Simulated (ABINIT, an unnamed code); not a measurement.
# Be2C (Fm-3m): one GW calculation in two programs, part 2 of 2

Aim: repeat a many-body step on Be2C (Fm-3m) in a second program.

ABINIT 10.8.3.22 (patched build) and the unnamed code; PBE and many-body steps on it, plane waves. Known limits of the many-body steps: not at the basis limit; coarse k mesh.

So far. Step 3 (Screening, 4×4×4 mesh, 30 bands, screening to 141.5 eV): Local fields lower ε∞ by 8 %. On a Γ-centred mesh this coarse the value itself is usually too large, while a short band sum pulls it down. Step 4 (ABINIT, norm-conserving, Godby-Needs plasmon pole): The gap on the mesh goes from 1.17 eV to 1.64 eV, a correction of +0.47 eV.

The database entry behind the starting cell differs from later determinations by our own check (0.1 to 0.3 % short, probably kX units), so it need not match the best structure at ambient conditions.

### Step 6. ABINIT, norm-conserving, contour deformation

This step: G0W0 on PBE, plane waves, norm-conserving pseudopotentials.

run.abi reads:

```
acell 3*1.0 Angstrom
rprim 
  -0.000000000000 2.165000000000 2.165000000000
  2.165000000000 0.000000000000 2.165000000000
  2.165000000000 2.165000000000 -0.000000000000
ntypat 2
znucl 4 6
natom 3
typat 1 1 2
xred 
  0.250000000000 0.250000000000 0.250000000000
  0.750000000000 0.750000000000 0.750000000000
  0.000000000000 0.000000000000 0.000000000000
pp_dirpath "pseudos"
pseudos "Be.upf, C.upf"
ecut 38
ngkpt 4 4 4
nshiftk 1
shiftk 0 0 0
kptopt 1
chksymbreak 0
istwfk *1
occopt 1
irdwfk 1
optdriver 4
nband 30
gwcalctyp 2
ecutsigx 38
symsigma 1
nkptgw 2
kptgw 
  0.0000000000 0.0000000000 0.0000000000
  0.5000000000 0.5000000000 0.0000000000
bdgw 
  4 9
  5 8
ecuteps 5.2
irdscr 1
indata_prefix "in"
outdata_prefix "out"
tmpdata_prefix "tmp"
```

Launch:

```console
> abinit run.abi > log
```

Numbers of over 12 decimals in the logs are rounded to 6 here.

Output:

```text
.Version 10.8.3.22 of ABINIT. v10.8.2 released Aug 2026.

 Symmetries : space group Fm -3 m (#225); Bravais cF (face-center cubic)
[... echo of the input left out ...]
== DATASET  1 ==================================================================
-   mpi_nproc: 1, omp_nthreads: -1 (-1 if OMP is not activated)

--- !DatasetInfo
iteration_state: {dtset: 1, }
dimensions: {natom: 3, nkpt: 8, mband: 30, nsppol: 1, nspinor: 1, nspden: 1, mpw: 1540, }
cutoff_energies: {ecut:  38.0, pawecutdg:  -1.0, }
electrons: {nelect:   1.20000000E+01, charge:   0.00000000E+00, occopt:   1.00000000E+00, tsmear:   1.00000000E-02, }

 SIGMA: Calculation of the GW corrections

 Based on a program developped by R.W. Godby, V. Olevano, G. Onida, and L. Reining.
 Incorporated in ABINIT by V. Olevano, G.-M. Rignanese, and M. Torrent.
.Using double precision arithmetic ; gwpc =  8

[... cell and pseudopotentials left out ...]
--------------------------------------------------------------------------------

 ==== K-mesh for the wavefunctions ====
 Number of points in the irreducible wedge :     8
[... list of points left out ...]
 Together with 48 symmetry operations and time-reversal symmetry
 yields    64 points in the full Brillouin Zone.

 ==== Q-mesh for screening function ====
 Number of points in the irreducible wedge :     8
[... list of points left out ...]
 Together with 48 symmetry operations and time-reversal symmetry
 yields    64 points in the full Brillouin Zone.

 vcoul_init : cutoff-mode = AUXILIARY_FUNCTION
 q-points for optical limit:   1
     1)      0.000010    0.000020    0.000030
 setmesh: FFT mesh size selected  =    36x   36x   36
          total number of points  =        46656

 Number of electrons calculated from density =   12.0000; Expected =   12.0000
[...]
number of omega for Sigma on real axis              0
 max omega for Sigma on real axis  [eV]           0.00
 zcut for avoiding poles [eV]                     0.10

 EPSILON^-1 parameters (SCR file):
 dimension of the eps^-1 matrix on file             65
 dimension of the eps^-1 matrix used                65
 number of plane-waves for wavefunctions          1471
 number of bands                                    30
 number of q-points in IBZ                           8
 number of frequencies                              24
 number of real frequencies                         16
 number of imag frequencies                          8

 matrix elements of self-energy operator (all in [eV])

 Perturbative Calculation

--- !SelfEnergy_ee
iteration_state: {dtset: 1, }
kpoint     : [   0.000,    0.000,    0.000, ]
spin       : 1
KS_gap     :    4.172
QP_gap     :    5.117
Delta_QP_KS:    0.945
data: !SigmaeeData |
     Band     E0 <VxcDFT>   SigX SigC(E0)      Z dSigC/dE  Sig(E)    E-E0       E
        4   8.015 -15.028 -17.183   2.225   0.797  -0.254 -14.972   0.056   8.071
        4   0.000   0.000   0.000   0.000   0.000   0.000   0.000   0.000   0.000
        5   8.015 -15.028 -17.183   2.225   0.797  -0.254 -14.972   0.056   8.071
[...]
--- !SelfEnergy_ee
iteration_state: {dtset: 1, }
kpoint     : [   0.500,    0.500,    0.000, ]
spin       : 1
KS_gap     :    5.895
QP_gap     :    6.799
Delta_QP_KS:    0.904
data: !SigmaeeData |
     Band     E0 <VxcDFT>   SigX SigC(E0)      Z dSigC/dE  Sig(E)    E-E0       E
[...]
8  13.803 -12.523  -6.887  -4.479   0.809  -0.237 -11.587   0.936  14.738
        8   0.000   0.000   0.000  -0.001   0.000   0.000  -0.001  -0.001  -0.001

== END DATASET(S) ==============================================================
================================================================================

 -outvars: echo values of variables after computation  --------
           etotal      0.0000000000E+00
            nband          30
             nkpt           8
          spgroup         225
 [... the other variables as echoed above ...]

 Calculation completed.
```

This step gave:

```yaml
g0w0_gap_on_the_points_computed: 1.666 eV
starting_gap_on_the_mesh: 1.174 eV
k_of_the_valence_top: 0, 0, 0
k_of_the_conduction_bottom: 0.5, 0.5, 0
z_at_the_valence_top: 0.797
z_at_the_conduction_bottom: 0.82
least_direct_g0w0_gap_on_the_computed_points: 5.117 eV
```

Against G0W0 in ABINIT (4×4×4 mesh, 30 bands, screening to 141.5 eV, Godby-Needs plasmon pole), the gap moves by +0.022 eV.

### Step 7. The unnamed code, norm-conserving, Godby-Needs plasmon pole

This step: unnamed code; G0W0 on PBE, plane waves, norm-conserving pseudopotentials.

Now the one-shot GW correction: screening in the RPA, then the self-energy of the levels asked for.

input.yaml reads:

```yaml
crystal:
  lattice:
    - [0.0, 2.165, 2.165]
    - [2.165, 0.0, 2.165]
    - [2.165, 2.165, 0.0]
  atoms:
    - { symbol: Be, position: [0.25, 0.25, 0.25] }
    - { symbol: Be, position: [0.75, 0.75, 0.75] }
    - { symbol: C, position: [0.0, 0.0, 0.0] }
kpoints:
  mp_grid: { grid: [4, 4, 4] }
hamiltonian:
  xc: pbe
  pseudopotentials: { kind: nc, accuracy: standard }
scf:
  occupations: { method: fixed }
gw:
  n_empty_bands: 24
  ecut_chi: 141.5
  qp_bands: [v2, c2]
  qp_kpoints: [[0.0, 0.0, 0.0], [0.5, 0.5, 0.0]]
  screening: { model: godby_needs }
  pair_densities: pseudo
  plasmon_pole_fit_frequency: 28.5526
basis:
  ecutwfc: 1034.03
```

Launch:

```console
> dft run input.yaml --threads 1 --pin off --max-ram 1382MiB --backend cpu --events-out ev --progress --plain --runs-dir out
```

Output:

```text
Warning: basis.ecutwfc = 1034.03 eV is below the records' recommended 1197.300995 eV, and the density's cutoff is lower with it unless basis.ecutrho_ratio is high enough to keep the records' density cutoff: compare with a run at a higher cutoff
Engine: dft, aarch64-unknown-linux-gnu
Pseudopotentials: kind: nc
Pseudopotential: Be, nc, valence charge 4, recommended cutoff 1197.300995 eV (normal), Be.nc.paw (PseudoDojo's, or run here from an input of PseudoDojo's; its table is named by hamiltonian.pseudopotentials.accuracy)
Pseudopotential: C, nc, valence charge 4, recommended cutoff 1115.666836 eV (normal), C.nc.paw (PseudoDojo's, or run here from an input of PseudoDojo's; its table is named by hamiltonian.pseudopotentials.accuracy)
Functional definition: PBE
  parameter kappa = 0.804
  parameter beta = 0.066725
  exchange = pbe_x(kappa = kappa, mu = beta*pi^2/3)
  correlation = pbe_c(beta = beta)
Crystal: 3 atoms, lattice volume = 20.296 Å³
Basis set: ecut = 1034.03 eV, 1471 PW (Γ)
Bands: 10, of which v1, the nominal top of the filled ones, is band 6 counted from 1 (5 counted from 0)
Symmetry: 48 space group operations
Space group: Fm-3m (ITA 225), of the structure as read, at distance tolerance 2.7e-5 Å
k-points: 8 of 64
Non-local potential: Be, projectors of the file, l = 0: 2, l = 1: 2
Non-local potential: C, projectors of the file, l = 0: 2, l = 1: 2
Initial density: superposition of atomic densities (chi_scale 0.1, normalization cell, long waves kept (reshape's long-wave potential 0.00 eV rms))
Initial wavefunctions: pseudopotential atomic-orbital guess
Functional: x = pbe(κ = 0.804, μ = 0.219515), c = pbe(β = 0.066725)
SCF iter   1: F=—  HF=-924.627893 eV  |F-HF|=—  |Δ(HF+E_count)|=         —  Δρ=9.37e-2  dr2=2.16e0  ethr=3.10e-3  ⟨swp⟩=4.0  Hψ=501  notcnv=0  defer=14
preconditioner: auto → none  [insulator: Δε(μ)=2.323 eV  Ē_g=14.253 eV  n_scr=0 (ndim 8)  ℏωp=23.3 eV  f_vac=0.000  ε∞_Penn≈3.7]
SCF iter   2: F=—  HF=-924.014002 eV  |F-HF|=—  |Δ(HF+E_count)|=   6.14e-1  Δρ=3.47e-2  dr2=1.60e-1  ethr=3.10e-3  ⟨swp⟩=2.4  Hψ=199  notcnv=0  defer=12
SCF iter   3: F=—  HF=-923.981092 eV  |F-HF|=—  |Δ(HF+E_count)|=   3.29e-2  Δρ=1.46e-2  dr2=2.69e-2  ethr=1.33e-3  ⟨swp⟩=2.0  Hψ=116  notcnv=0  defer=15
SCF iter   4: F=—  HF=-923.980711 eV  |F-HF|=—  |Δ(HF+E_count)|=   3.81e-4  Δρ=2.52e-3  dr2=8.67e-4  ethr=2.24e-4  ⟨swp⟩=2.0  Hψ=97  notcnv=0  defer=15
SCF iter   5: F=—  HF=-923.980808 eV  |F-HF|=—  |Δ(HF+E_count)|=   9.69e-5  Δρ=2.21e-4  dr2=6.74e-6  ethr=7.22e-6  ⟨swp⟩=2.9  Hψ=123  notcnv=0  defer=15
SCF iter   6: F=-923.980810 eV  HF=-923.980810 eV  |F-HF|=4.70e-8  |Δ(HF+E_count)|=   2.45e-6  Δρ=1.82e-5  dr2=6.72e-8  ethr=8.33e-10  ⟨swp⟩=2.9  Hψ=354  notcnv=0
SCF 1 converged in 6 iterations: F = -923.980810 eV  dr2 = 6.72e-8
NSCF: frozen V_eff on 8 k-points
G₀W₀ screening: q 1/8
[... further progress lines ...]
NSCF: frozen V_eff on 1 k-points
SCF converged after 6 iterations
Free energy (F): -923.980810 eV
Harris-Foulkes:  -923.980810 eV  (|F-HF|=4.70e-8)
Internal energy: -923.980810 eV  (E = F + TS)
E sigma→0 (E₀):  -923.980810 eV
Fermi energy:    10.137289 eV
--- Per-component energies (eV) ---
  E_band       = -328.400655
  E_kinetic    = 591.495449
  E_local      = -453.027607  (includes V_loc(G=0)·N_el)
  E_nonlocal   = -490.804562
  E_hartree    = 131.204645
  E_xc         = -193.592247
  E_vxc        = -238.474004  (∫ρ·V_xc dr)
  E_ewald      = -509.256488
  E_smearing   = -0.000000  (= −TS)
  E_closure    = -0.000000  (closes the sum)
  Σ components = -923.980810   (vs F -923.980810, Δ=0.00e0)
--- Band table (eV; the first three rows and the last of 8) ---
  k-point 0: bands = ["-89.5305", "-89.4928", "-4.9021", "10.1373", "10.1373", "10.1373", "14.2759", "14.2759", "14.2759", "16.8794"]
  k-point 1: bands = ["-89.5255", "-89.4993", "-3.9257", "5.3007", "8.9693", "8.9693", "15.6303", "15.6303", "16.3210", "18.7513"]
  k-point 2: bands = ["-89.5123", "-89.5123", "-2.0393", "1.4021", "8.3037", "8.3037", "15.1502", "15.1502", "17.1631", "19.9402"]
  k-point 7: bands = ["-89.5121", "-89.5121", "-0.9667", "3.8665", "4.2278", "4.2278", "15.8462", "18.2700", "19.6928", "19.6928"]
--- G₀W₀: ω_p = 28.5526 eV, 64 q-points, 24 empty bands' worth ---
  eigenvalues of the whole cell's RPA ε∞ on this k-mesh (on a slab, of 1 + 4πα/V) = 8.3280, 8.3280, 8.3280; static W/v taken at q = 0 is 0.120077
  GN-PPA: 92660/384517 pairs with Re ω̃² < 0 across q-mesh
  bands read: the sum over 30 bands ends inside a degenerate multiplet in 3 slots, whose members it reads at an even weight; the widest, k=0: bands 29 to 31 (counted from 1) at 2/3 each
    ik  band        ε_KS         Σx   Σc(E_QP)       V_xc       Z   E_QP_lin       E_QP  E_QP is
     0     5     10.1373   -17.3089     2.2866   -15.0154  0.8039    10.1304    10.1304  root
     0     6     10.1373   -17.3089     2.2866   -15.0154  0.8039    10.1304    10.1304  root
     0     7     14.2759    -6.6705    -4.3252   -11.9364  0.8248    15.2208    15.2165  root
     0     8     14.2759    -6.6705    -4.3252   -11.9364  0.8248    15.2208    15.2165  root
     6     5      5.4003   -17.3603     3.5543   -13.3479  0.7893     4.9409     4.9422  root
     6     6      5.4003   -17.3603     3.5543   -13.3479  0.7893     4.9409     4.9422  root
     6     7     11.2854    -6.7279    -3.9102   -11.1161  0.8258    11.7643    11.7633  root
     6     8     15.8929    -6.8998    -4.7516   -12.5284  0.8197    16.7751    16.7700  root
```

Wall time 2.1 s (1 thread); peak memory 0.25 GiB.

This step gave:

```
G0W0 gap on the points computed : 1.633 eV
starting gap on the mesh        : 1.148 eV
Z at the valence top            : 0.8039
Z at the conduction bottom      : 0.8258
k of the valence top            : 0, 0, 0
k of the conduction bottom      : 0, -0.5, -0.5
gap by the linearised equation  : 1.634 eV
```

Against G0W0 in ABINIT (4×4×4 mesh, 30 bands, screening to 141.5 eV, Godby-Needs plasmon pole), the gap moves by −0.011 eV.

### Step 8. The unnamed code, PAW, contour deformation

This step: G0W0 on PBE, plane waves, PAW.

input.yaml, the sections that differ from step 7:

```yaml
hamiltonian:
  xc: pbe
gw:
  n_empty_bands: 24
  ecut_chi: 141.5
  qp_bands: [v2, c2]
  qp_kpoints: [[0.0, 0.0, 0.0], [0.5, 0.5, 0.0]]
  screening: { model: contour_deformation }
# crystal, kpoints, scf: as in step 7
# basis: removed
```

Output:

```text
[...]
Crystal: 3 atoms, lattice volume = 20.296 Å³
Basis set: ecut = 420 eV, 411 PW (Γ)
Bands: 8, of which v1, the nominal top of the filled ones, is band 4 counted from 1 (3 counted from 0)
Symmetry: 48 space group operations
[...]
k-points: 8 of 64
[...]
SCF iter   1: F=—  HF=-437.085031 eV  |F-HF|=—  |Δ(HF+E_count)|=         —  Δρ=2.41e-3  dr2=1.31e-3  ethr=1.77e-3  ⟨swp⟩=4.4  Hψ=421  notcnv=0  defer=9
[...]
SCF iter   6: F=-437.084892 eV  HF=-437.084892 eV  |F-HF|=6.25e-13  |Δ(HF+E_count)|=  7.74e-10  Δρ=9.07e-8  dr2=1.43e-12  ethr=3.80e-12  ⟨swp⟩=3.1  Hψ=312  notcnv=0
SCF 1 converged in 6 iterations: F = -437.084892 eV  dr2 = 1.43e-12
[...]
NSCF: frozen V_eff on 8 k-points
G₀W₀ screening: q 1/8
[... further progress lines ...]
[...]
SCF converged after 6 iterations
Free energy (F): -437.084892 eV
[...]
Internal energy: -437.084892 eV  (E = F + TS)
E sigma→0 (E₀):  -437.084892 eV
Fermi energy:    9.613608 eV
[...]
--- Band table (eV; the first three rows and the last of 8) ---
[...]
--- G₀W₀: contour deformation, 6 samples at zero and on the imaginary axis and 1 off it, 64 q-points, 24 empty bands' worth ---
[...]
0     3      9.6136   -17.7871     2.2489   -15.5190  0.7973     9.5943     9.5943  root
     0     4      9.6136   -17.7871     2.2489   -15.5190  0.7973     9.5943     9.5943  root
     0     5     13.7157    -6.5396    -4.3009   -11.7746  0.8168    14.6561    14.6498  root
     0     6     13.7157    -6.5396    -4.3009   -11.7746  0.8168    14.6561    14.6498  root
     6     3      4.8743   -17.5328     3.5784   -13.5241  0.7706     4.4418     4.4440  root
     6     4      4.8743   -17.5328     3.5784   -13.5241  0.7706     4.4418     4.4440  root
     6     5     10.7576    -7.1272    -3.8906   -11.5442  0.8193    11.2856    11.2840  root
     6     6     15.3089    -7.4698    -4.7099   -12.9360  0.8076    16.0703    16.0652  root
```

Run time: 0.99 s. Hardware: 1 thread; peak memory 0.24 GiB.

Numbers from this step:

```
G0W0 gap on the points computed : 1.690 eV
starting gap on the mesh        : 1.144 eV
Z at the valence top            : 0.7973
Z at the conduction bottom      : 0.8193
k of the valence top            : 0, 0, 0
k of the conduction bottom      : 0, -0.5, -0.5
gap by the linearised equation  : 1.691 eV
```

Against G0W0 in ABINIT (4×4×4 mesh, 30 bands, screening to 141.5 eV, contour deformation), the gap moves by +0.024 eV.

### Step 9. The unnamed code, norm-conserving, contour deformation

This step: G0W0 on PBE, plane waves, norm-conserving pseudopotentials.

input.yaml: that of step 8 with these lines changed.

```diff
@@ -13,2 +13,3 @@
   xc: pbe
+  pseudopotentials: { kind: nc, accuracy: standard }
 scf:
@@ -21 +22,4 @@
   screening: { model: contour_deformation }
+  pair_densities: pseudo
+basis:
+  ecutwfc: 1034.03
```

Output:

```text
[...]
Crystal: 3 atoms, lattice volume = 20.296 Å³
Basis set: ecut = 1034.03 eV, 1471 PW (Γ)
Bands: 10, of which v1, the nominal top of the filled ones, is band 6 counted from 1 (5 counted from 0)
Symmetry: 48 space group operations
[...]
k-points: 8 of 64
[...]
0     7     14.2759    -6.6705    -4.3250   -11.9364  0.8182    15.2231    15.2168  root
     0     8     14.2759    -6.6705    -4.3250   -11.9364  0.8182    15.2231    15.2168  root
     6     5      5.4003   -17.3603     3.5837   -13.3479  0.7716     4.9695     4.9716  root
     6     6      5.4003   -17.3603     3.5837   -13.3479  0.7716     4.9695     4.9716  root
     6     7     11.2854    -6.7279    -3.8971   -11.1161  0.8199    11.7778    11.7764  root
     6     8     15.8929    -6.8998    -4.7552   -12.5284  0.8096    16.7731    16.7664  root
[key lines of the parts left out:]
SCF converged after 6 iterations
Free energy (F): -923.980810 eV
Fermi energy:    10.137289 eV
```

The job ended after 2.3 s (1 thread; peak memory 0.24 GiB).

This step gave:

- G0W0 gap on the points computed: 1.658 eV
- starting gap on the mesh: 1.148 eV
- k of the valence top: 0, 0, 0
- k of the conduction bottom: 0, -0.5, -0.5
- gap by the linearised equation: 1.659 eV

Against G0W0 in ABINIT (4×4×4 mesh, 30 bands, screening to 141.5 eV, contour deformation), the gap moves by −0.008 eV.

### Step 10. Side by side

Times are wall times on the hardware named with each run, good to a factor of about two.

| run | mesh | bands | screening cutoff (eV) | DFT gap (eV) | gap on the mesh (eV) | direct (eV) | ε∞ used | time |
| --- | --- | --- | --- | --- | --- | --- | --- | --- |
| ABINIT, norm-conserving, Godby-Needs plasmon pole | 4×4×4 | 30 | 141.5 | 1.174 | 1.644 | 5.107 | 8.26 | - |
| ABINIT, norm-conserving, contour deformation | 4×4×4 | 30 | 141.5 | 1.174 | 1.666 | 5.117 | 8.33 | - |
| unnamed code, norm-conserving, Godby-Needs plasmon pole | 4×4×4 | 30 | 141.5 | 1.148 | 1.633 | - | 8.33 | 2.1 s |
| unnamed code, PAW, contour deformation | 4×4×4 | 28 | 141.5 | 1.144 | 1.690 | - | 8.37 | 0.99 s |
| unnamed code, norm-conserving, contour deformation | 4×4×4 | 30 | 141.5 | 1.148 | 1.658 | - | 8.33 | 2.3 s |

### Step 11. Outcome

```yaml
abinit_norm_conserving_godby_needs_plasmon_pole: 1.644 eV
abinit_norm_conserving_contour_deformation: 1.666 eV
dft_norm_conserving_godby_needs_plasmon_pole: 1.633 eV
dft_paw_contour_deformation: 1.690 eV
dft_norm_conserving_contour_deformation: 1.658 eV
known_limits: not at the basis limit; coarse k mesh
```

In words: unnamed code, norm-conserving, Godby-Needs plasmon pole lies −0.011 eV from ABINIT, norm-conserving, Godby-Needs plasmon pole; the starts differ by −0.026 eV and the shifts by +0.015 eV. The unnamed code, PAW, contour deformation lies +0.024 eV from ABINIT, norm-conserving, contour deformation; the starts differ by −0.030 eV and the shifts by +0.054 eV. The unnamed code, norm-conserving, contour deformation lies −0.008 eV from ABINIT, norm-conserving, contour deformation; the starts differ by −0.026 eV and the shifts by +0.018 eV. Rows with PAW differ in potentials and in the treatment of core-valence exchange; only pairs with norm-conserving files and the same frequency model test the programs themselves. The unnamed code builds its density on the GW mesh itself and its time holds the whole chain; ABINIT read a density from a denser mesh. Bands and cutoff are finite, so the gap is not at the basis limit. The miss can reach some tenths of an eV and take either sign; the mesh is an error of its own. In the G0W0 runs levels were corrected at 2 k points alone, so a gap called «on the mesh» is the least over those, and an edge elsewhere would be missed. The 4×4×4 mesh is coarse for this cell (its supercell is 12 Å along the shortest edge). The RPA ε∞ on it, from the PBE start, is 8.33; such meshes misread the long-range screening, most where the gap is narrow.

[Paths, hosts, dates, memory and timing lines, banners, echoed tables and standing remarks are left out of the program output.]

[Logs are printed without paths, hosts, clocks, repeated set-up lines and the standing remarks that a program may print on its own settings, such as how far it seeks lower states.]

[Runs of the session that timed out or met a known fault of the program may be left out.]

[Hosts, paths, dates, database ids (printed as entryN), source tags and the programs' standing remarks are cut or masked in the printed files.]

[G0W0 gaps are taken among the corrected bands and points alone; a level outside them can change the order at an edge.]

[Where the unnamed code stands beside ABINIT at settings called matched, ABINIT's density can come from a denser mesh and the files from another edition; pairs whose starting gaps differed by over 0.03 eV were left out, so agreement reads better than it is.]
